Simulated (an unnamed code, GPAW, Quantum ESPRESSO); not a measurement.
## Angle-resolved view of monolayer Al2ZnS4

Aim: the bands that angle-resolved photoemission would see on monolayer Al2ZnS4, and the vacuum level.

Program: unnamed code, Quantum ESPRESSO 7.5 and GPAW 26.7.0. Level of theory: DFT, PBEsol, plane-wave PAW, default files, scalar-relativistic, in the first sound run; inputs show where later runs differ. Results are calculated unless marked as measured.

This is a report of a sequence of runs, with most program output left out.

### 1. The starting structure

The structure is hexagonal, space group P6_3mc (No. 186). Conventional cell: a = 3.696 Å, b = 3.696 Å, c = 23.806 Å, α = 90.00°, β = 90.00°, γ = 120.00°. Zn has 4 S at 2.26 to 2.57 Å nearest. S has 3 Zn at 2.26 Å nearest. Nearest to S lie 3 Al at 2.42 Å and 1 Zn at 2.57 Å. S has 4 Al at 2.26 to 2.55 Å nearest. S has 3 Al at 2.31 Å nearest. Nearest to Al lie 4 S at 2.26 to 2.31 Å. Farther neighbours and most contacts between anions are not listed.

### 2. The crystal that the slab is cut from

The crystal itself, as given and without relaxation, is the reference for what the surface changes.

input.yaml reads:

```yaml
crystal:
  lattice:
    - [3.696130227, 0.0, 0.0]
    - [-1.8480651135, 3.2009426723, 0.0]
    - [0.0, 0.0, 23.805818]
  atoms:
    - { symbol: Zn, position: [0.0, 0.0, 0.092083] }
    - { symbol: Zn, position: [0.0, 0.0, 0.592083] }
    - { symbol: S, position: [0.6666666667, 0.3333333333, 0.061414] }
    - { symbol: S, position: [0.3333333333, 0.6666666667, 0.561414] }
    - { symbol: S, position: [0.0, 0.0, 0.200242] }
    - { symbol: S, position: [0.0, 0.0, 0.700242] }
    - { symbol: S, position: [0.3333333333, 0.6666666667, 0.306906] }
    - { symbol: S, position: [0.6666666667, 0.3333333333, 0.806906] }
    - { symbol: S, position: [0.0, 0.0, 0.438791] }
    - { symbol: S, position: [0.0, 0.0, 0.938791] }
    - { symbol: Al, position: [0.3333333333, 0.6666666667, 0.401956] }
    - { symbol: Al, position: [0.6666666667, 0.3333333333, 0.901956] }
    - { symbol: Al, position: [0.6666666667, 0.3333333333, 0.248109] }
    - { symbol: Al, position: [0.3333333333, 0.6666666667, 0.748109] }
kpoints:
  mp_grid: { grid: [6, 6, 1] }
scf:
  occupations: { method: fermi_dirac, width: 0.02 }
  n_extra_bands: 4
hamiltonian:
  xc: pbesol
  pseudopotentials: { kind: paw }
output:
  forces: true
  stress: true
```

Launch:

```sh
$ dft run input.yaml --threads 4 --pin off --max-ram 12288MiB --backend cpu --events-out ev --progress --plain --runs-dir out
```

Wall time 4.6 s (4 threads of Arm Neoverse N1, shared host); peak memory 0.59 GiB; 16 s of CPU time.

Numbers from this step:

```
free energy         : -15752.0932 eV
Fermi energy        : 6.567 eV
gap by band count   : 0.3900 eV
symmetry operations : 12
pressure            : -2.847 GPa
```

Forces of up to 0.18 eV/Å remain, so this geometry is not at rest at this level. At -2.8 GPa the cell is away from the equilibrium volume of this level: left free, it would shrink.

### 3. Relaxation

System of this step: Al2ZnS4. The cell holds 7 atoms: 4 S, 2 Al and 1 Zn. Cell: a = 3.696 Å, b = 3.696 Å, c = 23.984 Å, α = 90.0°, β = 90.0°, γ = 120.0°. It derives from Al2ZnS4. How the cell was made: sheets cut from a layered crystal; 1 sheet. Regions: L1, 1 atom (1 S); L2, 1 atom (1 Al); L3, 1 atom (1 S); in, 2 atoms (1 Al and 1 S); rest, 2 atoms (1 Zn and 1 S). Vacuum lies along c.

Levels and vacuum steps follow bond lengths, so the atoms are relaxed first. A dipole correction cancels the field between unlike faces. A dispersion term is on.

input.yaml reads:

```yaml
crystal:
  lattice:
    - [3.696130227, 0.0, 0.0]
    - [-1.848065114, 3.200942672, 0.0]
    - [0.0, 0.0, 23.9837681794]
  atoms:
    - { symbol: S, position: [0.0, 0.0, 0.687288505] }
    - { symbol: Al, position: [0.333333333, 0.666666667, 0.650726806] }
    - { symbol: S, position: [0.333333333, 0.666666667, 0.55638204] }
    - { symbol: Al, position: [0.666666667, 0.333333333, 0.498021291] }
    - { symbol: S, position: [0.0, 0.0, 0.450509445] }
    - { symbol: Zn, position: [0.0, 0.0, 0.343152943] }
    - { symbol: S, position: [0.666666667, 0.333333333, 0.312711495] }
kpoints:
  mp_grid: { grid: [6, 6, 1] }
scf:
  occupations: { method: fermi_dirac, width: 0.02 }
  n_extra_bands: 8
hamiltonian:
  xc: pbesol
  pseudopotentials: { kind: paw }
  dispersion: d3bj
output:
  forces: true
  write_potential: true
  volumetric_format: []
efield:
  axis: 3
  dipole_correction: true
relax:
  f_tol: 0.03
  max_steps: 45
```

The job ended after 15 s (4 threads; peak memory 0.55 GiB; 56 s of CPU time).

The steps of the relaxation:

| step | energy less that of the first step (eV) | largest force component (eV/Å) |
| --- | --- | --- |
| 1 | 0.0000 | 0.6934 |
| 2 | -0.0483 | 0.3989 |
| 3 | -0.0624 | 0.1453 |
| 4 | -0.0657 | 0.1235 |
| 5 | -0.0666 | 0.0077 |
| 6 | -0.0666 | 0.0072 |

The run keeps the 6 symmetry operations that it works with, so distortions that break them were not tested.

The atoms that moved most (Å):

| atom | dx | dy | dz | length |
| --- | --- | --- | --- | --- |
| S7 | 0.000 | 0.000 | 0.163 | 0.163 |
| Al2 | 0.000 | 0.000 | -0.096 | 0.096 |
| S1 | 0.000 | 0.000 | -0.065 | 0.065 |
| S5 | 0.000 | 0.000 | 0.033 | 0.033 |
| S3 | 0.000 | 0.000 | -0.031 | 0.031 |
| Al4 | 0.000 | 0.000 | -0.029 | 0.029 |
| Zn6 | 0.000 | 0.000 | 0.025 | 0.025 |

Numbers from this step:

```yaml
free_energy: -7877.1808 eV
energy_at_zero_smearing: -7877.1797 eV
smearing_term_ts: 0.002127 eV
fermi_energy: 0.6991 eV
symmetry_operations: 6
work_function_upper_face: 3.375 eV
work_function_lower_face: 6.627 eV
```

The relaxation ends 9.5 meV an atom lower, with a largest force component of 0.0072 eV/Å.

### 4. Bands by layer

The main run: bands along the zone's path, the projected DOS and the planar potential.

input.yaml reads:

```yaml
crystal:
  lattice:
    - [3.6961302268, 3.0e-10, 0.0]
    - [-1.8480651137, 3.200942672, 0.0]
    - [0.0, 0.0, 23.9837681794]
  atoms:
    - { symbol: S, position: [0.0, 0.0, 0.6845832175] }
    - { symbol: Al, position: [0.3333333333, 0.6666666667, 0.6467428303] }
    - { symbol: S, position: [0.3333333333, 0.6666666667, 0.5550934078] }
    - { symbol: Al, position: [0.6666666667, 0.3333333333, 0.4967942873] }
    - { symbol: S, position: [0.0, 0.0, 0.4518651453] }
    - { symbol: Zn, position: [0.0, 0.0, 0.3442035357] }
    - { symbol: S, position: [0.6666666667, 0.3333333333, 0.3195101009] }
kpoints:
  mp_grid: { grid: [12, 12, 1] }
scf:
  occupations: { method: fermi_dirac, width: 0.02 }
  n_extra_bands: 9
hamiltonian:
  xc: pbesol
  pseudopotentials: { kind: paw }
output:
  forces: true
  write_potential: true
  volumetric_format: []
  efg: { contact_densities: true }
  dos:
    projected: true
    de: 0.05
    e_range: [-30, 12]
    method: { smearing: { sigma: 0.12, scheme: gaussian } }
  eigenstates:
    kpoints:
      - [0.33333333, 0.33333333, 0.0]
      - [0.31666667, 0.31666667, 0.0]
      - [0.3, 0.3, 0.0]
      - [0.28333333, 0.28333333, 0.0]
      - [0.26666667, 0.26666667, 0.0]
      - [0.25, 0.25, 0.0]
      # [... 40 more points ...]
      - [0.36666667, 0.26666667, 0.0]
      - [0.35, 0.3, 0.0]
    e_range: [-8.0, 6.0]
    unfold:
      supercell_matrix: [[1, 0, 0], [0, 1, 0], [0, 0, 1]]
      layers:
        axis: 3
        edges: [0.152731, 0.397648, 0.418381, 0.585713, 0.600917, 0.851362]
efield:
  axis: 3
  dipole_correction: true
```

The job ended after 33 s (4 threads; peak memory 0.71 GiB).

This step gave:

| Item | Value |
| --- | --- |
| free energy | -7875.7244 eV |
| energy at zero smearing | -7875.7236 eV |
| smearing term TS | 0.001525 eV |
| Fermi energy | 0.7698 eV |
| zero of energy | Fermi level |
| share of occupied states in no projected shell | 0.0107 of the occupied states in the window |
| DOS at the Fermi level | 0.8863 states/eV/cell |
| work function, upper face | 3.259 eV |
| work function, lower face | 6.621 eV |

A(k,E), total over k along the path and E. Zero: Fermi level.

Ten even steps from '_' (0.1 eV⁻¹) to '@' (6.9 eV⁻¹), each cell a mean:
```
++--::______::==--==----==------##++::::....::::::::..__::++
__..::::::....::--====--==--++++::______..::::::::::::::::__
::..::--====--....::====--====::::::::..______________::::::
______......--==--======::------::____..::::..__..::--::____
______..::::::::::____..::..______::::________..____..______
::::::____________....______..::::::::::::..____..::..::::::
____________________::++**++--______..::::::::::..::________
________________..::--::..::--::::________..::::..__________
::::::::::::::--::::..______..::..--++--::::::::::::::::::::
____________::::----::::::::::::--..__..::::::::..__________
________..::__....________________..____________....________
..::::::....::..__________________..::______________..::....
------::::::__::--============::::::::==========--::::::----
________::==++++==::==++++++++++--::..__________..::..______
..::--==----..____::--::::::::--====++==::..________..--::..
------::::____::--::..::--::..::..__..--++**======++====----
==++==--::::--==--::----..::------==--____..------::::::====
--::::--::--==----==--::::::::==--::::++++++**++++====::----
%%%%%%%%@@@@@@%%%%%%%%%%##%%%%%%@@##%%######%%%%@@@@@@@@%%%%
######@@%%%%####**++++++++++++++**####%%%%**########%%@@####
::--::__..::..______________________::::______________..::::
::::::::..__..::::::::::::::::::::::..__..::________..::::::
```
Columns: k along the path (Å⁻¹) from 0 to 2.68; rows upwards: E (eV) from -7.7 to 3.61.

A(k,E), top over k along the path and E. Zero: Fermi level.

Ten even steps from '_' (0.01 eV⁻¹) to '@' (3.32 eV⁻¹), each cell a mean:
```
==--::..____::======::..__....==@@##--::..______........--==
__..------::::::--++##++**++%%##::______..........::::::::__
--::::==++**--....::==******==::::::::..______________------
____......::++++----::______..::..____..--::::..::::--::____
______..::::::--==..________________..______..........______
----::..__________--::______..==++==--..________..::::::--::
____________________::==--==--______::====::....::--..______
________________________..________________::==----__________
____________________________________________________________
____________________________________________________________
____________________________________________________________
____________________________________________________________
____________________________________________________________
__________......______________..____________________________
__......______________......______..........________________
::::__________......::++##++--..______....::------------::::
::::--------::--====**++::++**++++**==________..____....::::
__________..==----**--::::::--**::..::**######**==::..______
________--==::::==..__________..==....__________::==::______
....::++::..::--..________________::::..____________====....
====--____....______________________....______________..====
..__________..::..................::..____________________..
```
Columns: k along the path (Å⁻¹) from 0 to 2.68; rows upwards: E (eV) from -7.7 to 3.61.

A(k,E), middle over k along the path and E. Zero: Fermi level.

Ten even steps from '0' (0.02 eV⁻¹) to '9' (3.28 eV⁻¹), each cell a mean:
```
521000342233333233121123211024
022110013310001420001233322120
111233212341114211100000000211
000001223456465430011110112100
000112110002320003300001001000
111000000000000000033200221111
000000000000000000000223110000
000000000000000000000000000000
000000000000000000000000000000
000000001111111110000000000000
000000000000000000000000000000
221000000000001110100000000122
111221035899998434456677432111
000036876369999842100001232000
234533101452123477631100002432
223220026400000221266655444422
443212342000000022100022221134
001223312111111121122221222000
222222320000000001211111113322
544432110000000001223233333455
110022100000000000121000000001
444420011222222211002310001344
```
Columns: k along the path (Å⁻¹) from 0 to 2.68; rows upwards: E (eV) from -7.7 to 3.61.

A(k,E), bottom over k along the path and E. Zero: Fermi level.

Values in eV⁻¹, 12 rows by 16 columns, each cell a mean:
```
0.1 0.1 0.0 0.0 0.1 0.1 0.5 0.2 0.1 0.0 0.1 0.1 0.3 0.2 0.1 0.1
0.0 0.0 0.0 0.0 0.0 0.1 0.0 0.0 0.0 0.0 0.0 0.0 0.0 0.0 0.0 0.0
0.0 0.0 0.0 0.0 0.0 0.0 0.1 0.1 0.0 0.0 0.0 0.0 0.0 0.0 0.0 0.0
0.0 0.0 0.0 0.0 0.1 1.0 2.1 1.5 0.3 0.0 0.0 0.0 0.0 0.0 0.0 0.0
0.9 1.0 0.8 1.1 1.6 1.4 0.2 0.7 1.6 1.6 1.5 1.0 0.8 1.0 0.9 0.8
0.0 0.1 0.6 1.0 1.1 0.5 0.6 0.6 0.7 0.6 0.3 0.9 0.9 0.9 0.1 0.0
0.7 1.2 0.9 0.8 0.1 0.0 0.0 0.0 0.0 0.5 0.5 0.2 0.2 0.3 1.1 0.8
0.6 0.2 0.4 0.4 0.3 0.3 0.3 0.3 0.3 0.4 0.4 0.3 0.3 0.2 0.2 0.5
0.8 0.8 0.5 0.1 0.1 0.1 0.1 0.1 0.1 0.1 0.4 0.8 0.6 0.4 0.5 0.7
1.5 1.3 0.8 0.6 0.6 0.6 0.6 0.6 0.6 0.7 0.8 1.0 1.7 1.7 1.7 1.6
3.8 3.8 4.1 4.3 4.4 4.6 4.5 4.6 4.5 4.1 4.3 3.7 3.7 3.7 3.7 3.8
0.1 0.1 0.1 0.1 0.1 0.2 0.2 0.2 0.2 0.1 0.1 0.1 0.1 0.1 0.1 0.1
```
Columns: k along the path (Å⁻¹) from 0 to 2.68; rows upwards: E (eV) from -7.7 to 3.61.

Peaks of A(k,E) at the labelled points: for each region the eleven nearest the zero at most, each over 6 % of that point's highest, and the highest may be left out; weight and spread sum the levels within three half widths or 0.3 eV, so near peaks share levels. Peaks of the spectral function, the first 40 of 102 rows:

| point | weight on | E (eV) | A (1/eV) | weight near the peak | rms spread of levels (eV) |
| --- | --- | --- | --- | --- | --- |
| K | total | -4.26 | 6.959 | 2 | 0.09 |
| K | total | -4.08 | 6.928 | 2 | 0.09 |
| K | total | -3.04 | 6.347 | 1 | 0 |
| K | total | -2.5 | 6.327 | 1 | 0 |
| K | total | -0.66 | 6.153 | 1 | 0 |
| K | total | 0.88 | 6.37 | 1 | 0 |
| K | total | 2.24 | 6.23 | 1 | 0 |
| K | total | 3.26 | 7.511 | 2 | 0.056 |
| K | total | 3.36 | 7.451 | 2 | 0.056 |
| K | top | -4.9 | 2.735 | 0.471 | 0.03 |
| K | top | -4.26 | 2.916 | 0.576 | 0.076 |
| K | top | -4.08 | 1.051 | 0.576 | 0.076 |
| K | top | 0.88 | 3.491 | 0.549 | 0 |
| K | top | 2.24 | 4.43 | 0.714 | 0 |
| K | top | 3.26 | 2.476 | 0.728 | 0.056 |
| K | top | 3.36 | 2.997 | 0.728 | 0.056 |
| K | middle | -4.82 | 5.373 | 0.951 | 0.03 |
| K | middle | -4.26 | 1.614 | 0.863 | 0.076 |
| K | middle | -4.08 | 4.358 | 0.863 | 0.076 |
| K | middle | -3.04 | 0.67 | 0.099 | 0 |
| K | middle | -2.5 | 3.663 | 0.584 | 0 |
| K | middle | 0.88 | 2.117 | 0.333 | 0 |
| K | middle | 2.24 | 1.628 | 0.26 | 0 |
| K | middle | 3.26 | 4.405 | 0.98 | 0.054 |
| K | middle | 3.36 | 2.92 | 0.98 | 0.054 |
| K | bottom | -6.02 | 9.504 | 3.922 | 0.13 |
| K | bottom | -5.5 | 6.383 | 0.977 | 0 |
| K | bottom | -4.9 | 2.874 | 0.476 | 0.029 |
| K | bottom | -4.26 | 2.362 | 0.47 | 0.078 |
| K | bottom | -4.08 | 0.956 | 0.47 | 0.078 |
| K | bottom | -3.04 | 5.524 | 0.88 | 0 |
| K | bottom | -2.5 | 1.6 | 0.247 | 0 |
| K | bottom | -0.66 | 5.793 | 0.945 | 0 |
| K | bottom | 3.36 | 0.78 | 0.139 | 0.037 |
| Γ | total | -3.68 | 6.611 | 1 | 0 |
| Γ | total | -3.22 | 12.82 | 2 | 0 |
| Γ | total | -2.72 | 12.88 | 2 | 0 |
| Γ | total | -1.24 | 6.431 | 1 | 0 |
| Γ | total | 0.16 | 14.15 | 3 | 0.04 |
| Γ | total | 1.46 | 6.551 | 1 | 0 |

The DOS has structure finer than the step of the table below, so its rows give means over 1 eV, whole bins alone (the curve runs from -17.9 to 3.33 eV). Peaks (eV: height): total -13.5: 6.11, -6.4: 15.8, -6.0: 17.5, -2.8: 6.47; S 3p -6.5: 4.51, -5.4: 4.01, -2.8: 5.84, -0.8: 4.90; Zn 3d -6.0: 14.4; Al 3p -6.5: 1.11, 0.8: 1.10, 2.1: 1.29, 3.0: 2.15; S 3s -15.0: 2.86, -14.3: 2.08, -13.5: 4.91, -11.8: 3.04.

* holds the states left over by the projection beside any projected weight of its own. The DOS by E, zero at the Fermi level; means over each step; 7 of 8 lines; values in states/eV/cell:

| E (eV) | total | S 3p | Zn 3d | Al 3p | S 3s | Al 3s | Zn 4p* |
| --- | --- | --- | --- | --- | --- | --- | --- |
| -17 | 0 | 0 | 0 | 0 | 0 | 0 | 0 |
| -16 | 0.609 | 0.0107 | 0 | 0.0831 | 0.392 | 0.121 | 0 |
| -15 | 2.44 | 0.0347 | 2.9e-4 | 0.507 | 1.69 | 0.195 | 0 |
| -14 | 2.05 | 0.0217 | 0.00160 | 0.410 | 1.53 | 0.0719 | 0 |
| -13 | 0.983 | 0.00941 | 0.00373 | 0.131 | 0.782 | 0.0250 | 0 |
| -12 | 1.88 | 0.0192 | 0.0977 | 0.00313 | 1.56 | 0.00102 | 0.00551 |
| -11 | 0.0423 | 3.3e-4 | 0.00295 | 8.4e-5 | 0.0379 | 3.3e-6 | 2.1e-4 |
| -10 | 0 | 0 | 0 | 0 | 0 | 0 | 0 |
| -9 | 0.455 | 0.275 | 1.4e-4 | 0.0358 | 0.00828 | 0.130 | 0.00439 |
| -8 | 2.27 | 1.38 | 0.0171 | 0.148 | 0.122 | 0.591 | 0.0164 |
| -7 | 2.58 | 1.14 | 0.907 | 0.253 | 0.0611 | 0.178 | 0.0154 |
| -6 | 11.8 | 2.79 | 7.96 | 0.619 | 0.151 | 0.132 | 0.0464 |
| -5 | 4.59 | 3.21 | 0.407 | 0.578 | 0.130 | 0.0873 | 0.0475 |
| -4 | 4.00 | 3.16 | 0.150 | 0.315 | 0.121 | 0.0337 | 0.0602 |
| -3 | 3.78 | 3.35 | 0.109 | 0.133 | 0.0529 | 0.0191 | 0.0854 |
| -2 | 1.16 | 0.949 | 0.0967 | 0.00791 | 0.0217 | 0.00297 | 0.0507 |
| -1 | 2.95 | 2.56 | 0.165 | 0.0278 | 0.0505 | 0.0147 | 0.0894 |
| 0 | 1.06 | 0.437 | 0.0420 | 0.256 | 0.0760 | 0.135 | 0.109 |
| 1 | 2.17 | 0.460 | 0.00102 | 0.608 | 0.127 | 0.596 | 0.381 |
| 2 | 3.00 | 0.710 | 0.00170 | 0.698 | 0.221 | 0.841 | 0.526 |

[end of part 1 of 3]

[Logs are printed without paths, hosts, clocks, repeated set-up lines and the standing remarks that a program may print on its own settings, such as how far it seeks lower states.]

[Hosts, paths, dates, database ids (printed as entryN), source tags and the programs' standing remarks are cut or masked in the printed files.]

[Maps of the electrostatic potential energy from the unnamed code leave out the sawtooth potential of an applied field or a dipole correction, so their vacuum need not be flat; work functions include it.]
